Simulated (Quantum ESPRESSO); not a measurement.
# PtS2 (P-3m1): zone-centre phonons

Which modes does PtS2 (P-3m1) have at the zone centre?

Main program and level: Quantum ESPRESSO 8.0 development, patched; DFT LDA, scalar-relativistic, plane waves, PseudoDojo norm-conserving pseudopotentials.

Report form: the programs' logs are mostly left out.

### Step 1. Set-up

The structure is trigonal, space group P-3m1 (No. 164). Conventional cell: a = 3.543 Å, b = 3.543 Å, c = 5.039 Å, α = 90.00°, β = 90.00°, γ = 120.00°. Nearest to Pt lie 6 S at 2.34 Å. Nearest to S lie 3 Pt at 2.34 Å. Farther neighbours and most contacts between anions are not listed.

Structure file:

```
Pt S
1.0
     3.54320    0.00000    0.00000
    -1.77160    3.06850    0.00000
     0.00000    0.00000    5.03880
Pt S
1 2
Direct
  0.00000 0.00000 0.00000
  0.33333 0.66667 0.22700
  0.66667 0.33333 0.77300
```

### Step 2. A probe with smearing

Before anything dear is run, a loose run with smearing shows whether this is a metal and how far the cell is from rest.

Contents of probe.in:

```
&CONTROL
  calculation = 'scf'
  prefix      = 'x'
  outdir      = './tmp'
  pseudo_dir  = './pseudo'
  tprnfor     = .true.
  tstress     = .true.
  verbosity   = 'high'
/
&SYSTEM
  ibrav       = 4
  celldm(1)   = 6.6956776
  celldm(3)   = 1.42210431
  nat         = 3
  ntyp        = 2
  ecutwfc     = 84.0
  occupations = 'smearing'
  smearing    = 'gaussian'
  degauss     = 0.01
/
&ELECTRONS
  conv_thr         = 1.0d-07
  mixing_beta      = 0.7
  electron_maxstep = 100
/
ATOMIC_SPECIES
 Pt    195.0840  Pt.upf
 S      32.0600  S.upf
ATOMIC_POSITIONS crystal
 Pt     0.000000000   0.000000000   0.000000000
 S      0.333333330   0.666666670   0.227000000
 S      0.666666670   0.333333330   0.773000000
K_POINTS automatic
 6 6 4 0 0 0
```

Run with:

```console
OMP_NUM_THREADS=1 mpirun -n 4 pw.x -nk 4 -in probe.in > probe.out
```

Elapsed: 9 s, on 4 MPI ranks of Arm Neoverse V2, shared host; 35 s of CPU time.

This step gave:

```yaml
volume_per_atom: 18.26 Å³
pressure: 3.374 GPa
gap_on_the_k_mesh: 0.8537 eV
```

A gap of 0.85 eV opens on this mesh, so the crystal is taken as an insulator; the start stands at 3.4 GPa.

### Step 3. Relaxing the cell and atoms

The relaxation runs at a cutoff a fifth above that of the response, since stress converges more slowly with the basis than frequencies do. Forces and stress are brought to rest with tight thresholds.

Contents of relax.in:

```
&CONTROL
  calculation   = 'vc-relax'
  prefix        = 'x'
  outdir        = './tmp'
  pseudo_dir    = './pseudo'
  tprnfor       = .true.
  tstress       = .true.
  forc_conv_thr = 2.0d-05
  etot_conv_thr = 1.0d-07
  nstep         = 40
/
&SYSTEM
  ibrav       = 4
  celldm(1)   = 6.6956776
  celldm(3)   = 1.42210431
  nat         = 3
  ntyp        = 2
  ecutwfc     = 101
  occupations = 'fixed'
  nbnd        = 17
/
&ELECTRONS
  conv_thr         = 1.0d-11
  mixing_beta      = 0.7
  electron_maxstep = 100
/
&IONS
/
&CELL
  press_conv_thr = 0.2
/
ATOMIC_SPECIES
 Pt    195.0840  Pt.upf
 S      32.0600  S.upf
ATOMIC_POSITIONS crystal
 Pt     0.000000000   0.000000000   0.000000000
 S      0.333333330   0.666666670   0.227000000
 S      0.666666670   0.333333330   0.773000000
K_POINTS automatic
 9 9 6 0 0 0
```

Run with:

```console
OMP_NUM_THREADS=1 mpirun -n 4 pw.x -nk 4 -in relax.in > relax.out
```

The job ended after 8.1 min (4 MPI ranks; 32 min of CPU time).

Relaxation path:

```tsv
step	energy less that of the first step (eV)	largest force (eV/Å)	volume (Å³)
1	0.0000	0.7881	54.78
2	-0.0256	0.3191	55.73
3	-0.0316	0.2099	55.63
4	-0.0375	0.1352	55.35
5	-0.0441	0.0580	54.79
6	-0.0493	0.0160	53.88
7	-0.0524	0.0281	53.38
8	-0.0559	0.0315	52.94
9	-0.0614	0.0321	52.35
10	-0.0694	0.0292	51.53
11	-0.0795	0.0233	50.38
12	-0.0854	0.0252	48.88
13	-0.0892	0.0091	49.58
14	-0.0910	0.0017	49.89
15	-0.0910	0.0017	49.90
16	-0.0910	0.0007	49.89
17	-0.0910	0.0002	49.89
18	-0.0908	0.0002	49.89
```

```tsv
conventional cell, symmetrised	before	after	change
a (Å)	3.543	3.559	+0.4 %
b (Å)	3.543	3.559	+0.4 %
c (Å)	5.039	4.548	-9.7 %
volume (Å³/atom)	18.26	16.63	-8.9 %
```

The atoms that moved most (Å, as changes of fractional coordinates times the final cell):

```tsv
atom	dx	dy	dz	length
S3	0.000	0.000	-0.155	0.155
S2	0.000	0.000	0.155	0.155
```

The relaxed structure:

```
Pt S
1.0
     3.55899    0.00000    0.00000
    -1.77949    3.08217    0.00000
     0.00000    0.00000    4.54772
Pt S
1 2
Direct
  0.00000 0.00000 0.00000
  0.33333 0.66667 0.26104
  0.66667 0.33333 0.73896
```

The last row of the table of steps is pw.x's closing run on a basis chosen anew for the final cell, so its energy can jump.

This step gave:

- volume per atom: 16.63 Å³
- pressure: -0.002333 GPa
- gap on the k-mesh: 0 eV

The volume changes by -8.9 % from the cell with which this run began.

### Step 4. Ground state

Perturbation theory inherits every error of the wavefunctions, so the threshold is set near the limit of the arithmetic. Occupations are smeared.

Contents of scf.in:

```
&CONTROL
  calculation = 'scf'
  prefix      = 'x'
  outdir      = './tmp'
  pseudo_dir  = './pseudo'
  tprnfor     = .true.
  tstress     = .true.
/
&SYSTEM
  ibrav       = 4
  celldm(1)   = 6.72551153
  celldm(3)   = 1.27781324
  nat         = 3
  ntyp        = 2
  ecutwfc     = 84.0
  occupations = 'smearing'
  smearing    = 'gaussian'
  degauss     = 0.003
/
&ELECTRONS
  conv_thr         = 1.0d-12
  mixing_beta      = 0.7
  electron_maxstep = 100
/
ATOMIC_SPECIES
 Pt    195.0840  Pt.upf
 S      32.0600  S.upf
ATOMIC_POSITIONS crystal
 Pt     0.000000000   0.000000000   0.000000000
 S      0.333333333   0.666666667   0.261041930
 S      0.666666667   0.333333333   0.738958070
K_POINTS automatic
 15 15 10 0 0 0
```

Run with:

```console
OMP_NUM_THREADS=1 mpirun -n 4 pw.x -nk 4 -in scf.in > scf.out
```

The job ended after 92 s (4 MPI ranks; 6.1 min of CPU time).

This step gave:

```yaml
pressure: -0.01 GPa
```

The cell stands at -0.01 GPa, close enough for phonons.

### Step 5. Linear response at Γ

At q = 0 one unit cell holds all displacements; symmetry groups them into irreducible representations that are solved one by one. With smeared occupations no response to a homogeneous field can be asked.

Contents of ph.in:

```
phonons
&INPUTPH
  prefix       = 'x'
  outdir       = './tmp'
  fildyn       = 'g.dyn'
  tr2_ph       = 1.0d-18
  alpha_mix(1) = 0.4
  nmix_ph      = 8
/
0.000000000000 0.000000000000 0.000000000000
```

Run with:

```console
OMP_NUM_THREADS=1 mpirun -n 4 ph.x -nk 4 -in ph.in > ph.out
```

It took 42 min on 4 MPI ranks.

Read from the output:

- largest acoustic frequency at the zone centre before the sum rule: -0.37 cm⁻¹
- highest optical zone-centre mode (no LO-TO term): 334.2 cm⁻¹
- lowest optical zone-centre mode: 300.3 cm⁻¹

The acoustic modes at Γ come out as far as 0.4 cm⁻¹ from zero, where they should vanish, a small numerical error.

### Step 6. Modes with the sum rule

A rigid shift of the crystal must cost nothing, but grids and finite bases break this; the acoustic sum rule is imposed before the matrix is diagonalised again.

Contents of dynmat.in:

```
&INPUT
  fildyn = 'g.dyn'
  asr    = 'crystal'
  fileig = 'dynmat.eig'
/
```

Run with:

```console
dynmat.x -in dynmat.in > dynmat.out
```

It took 0.47 s on 1 thread.

Unit eigenvectors of the mass-weighted matrix after the sum rule; no LO-TO term. Modes at Γ, with each element's share of the kinetic energy:

```tsv
mode	frequency (cm⁻¹)	symmetry	Pt %	S %
1	0.0	acoustic	75	25
2	0.0	acoustic	75	25
3	0.0	acoustic	75	25
4	300.3	Eg	0	100
5	300.3	Eg	0	100
6	311.4	Eu	25	75
7	311.4	Eu	25	75
8	325.0	A2u	25	75
9	334.2	A1g	0	100
```

Displacements in mode 5 (300.3 cm⁻¹), the largest set to 1:
```
Pt1  0.00  0.00  0.00
S2   0.06  1.00  0.00
S3  -0.06 -1.00  0.00
```

Displacements in mode 8 (325.0 cm⁻¹), the largest set to 1:
```
Pt1  0.00  0.00 -0.33
S2   0.00  0.00  1.00
S3   0.00  0.00  1.00
```

The rule moves no optical mode by more than 0.1 cm⁻¹.

### Step 7. Sum rules set otherwise (asr no)

Without the rule the raw error of the acoustic modes shows.

Contents of dynmat.in:

```
&INPUT
  fildyn = 'g.dyn'
  asr    = 'no'
  fileig = 'dynmat.eig'
/
```

Run with:

```console
dynmat.x -in dynmat.in > dynmat.out
```

It took 0.47 s on 1 thread.

Zone-centre frequencies as printed; negative means imaginary. Modes:

```tsv
mode	frequency (cm⁻¹)
1	-0.37
2	-0.23
3	-0.23
4	300.3
5	300.3
6	311.4
7	311.4
8	324.9
9	334.2
```

Against the first rule no mode moves by more than 0.4 cm⁻¹.

### Step 8. Sum rules set otherwise: a sum rule for molecules or wires on a crystal

This rule also removes rotations, which suits wires and not a crystal; it is tried to see the harm.

Contents of dynmat.in:

```
&INPUT
  fildyn = 'g.dyn'
  asr    = 'one-dim'
  fileig = 'dynmat.eig'
/
```

Run with:

```console
dynmat.x -in dynmat.in > dynmat.out
```

It took 0.46 s on 1 thread.

The program raised no error, yet the settings are not those of a careful run.

The fault: a sum rule for molecules or wires on a crystal; 1 optical mode is projected out to zero frequency, as if it were a rotation.

For a crystal the rule has to be 'simple' or 'crystal'.

Zone-centre frequencies as printed; negative means imaginary. Modes:

```tsv
mode	frequency (cm⁻¹)
1	0
2	0
3	0
4	0
5	300.3
6	311.4
7	324.9
8	333.9
9	334.2
```

### Step 9. Results

- space group after relaxation: P-3m1
- volume per atom: 16.6 Å³
- highest optical zone-centre mode (no LO-TO term): 334.2 cm⁻¹
- lowest optical zone-centre mode: 300.3 cm⁻¹
- imaginary optical modes at the zone centre (no q mesh in this session): none

In words: At the LDA level the optical modes of PtS2 (P-3m1) at the zone centre run from 300 to 334 cm⁻¹. The gap seen at the start closed on the way, so the cell was relaxed with fixed occupations and the response was solved with smearing. Of the 6 optical modes, 3 are Raman active alone and 3 are infrared active alone; inversion symmetry keeps the two sets apart. These are harmonic frequencies at zero temperature: anharmonic shifts and linewidths and thermal expansion are left out. Spin-orbit coupling is left out, which can matter for the heavy elements here. In a metal the frequencies hang on the k mesh and the smearing, most of all near Kohn anomalies. The build is a development version in which the Raman tensors of release 7.5 are mended; dynmat.x leaves out the electro-optic term of LO lines. The gap of 0.85 eV at the start closed as the cell relaxed. The gap is closed at this level, which can be the usual underestimate of semilocal functionals and leaves polar modes without their LO-TO splitting; the narrow smearing kept for a small-gap crystal asks for a denser k mesh than was used.

[Host names and launcher messages were left out of these logs when they were recorded.]

[Logs are printed without paths, hosts, clocks, repeated set-up lines and the standing remarks that a program may print on its own settings, such as how far it seeks lower states.]

[Hosts, paths, dates, database ids (printed as entryN), source tags and the programs' standing remarks are cut or masked in the printed files.]
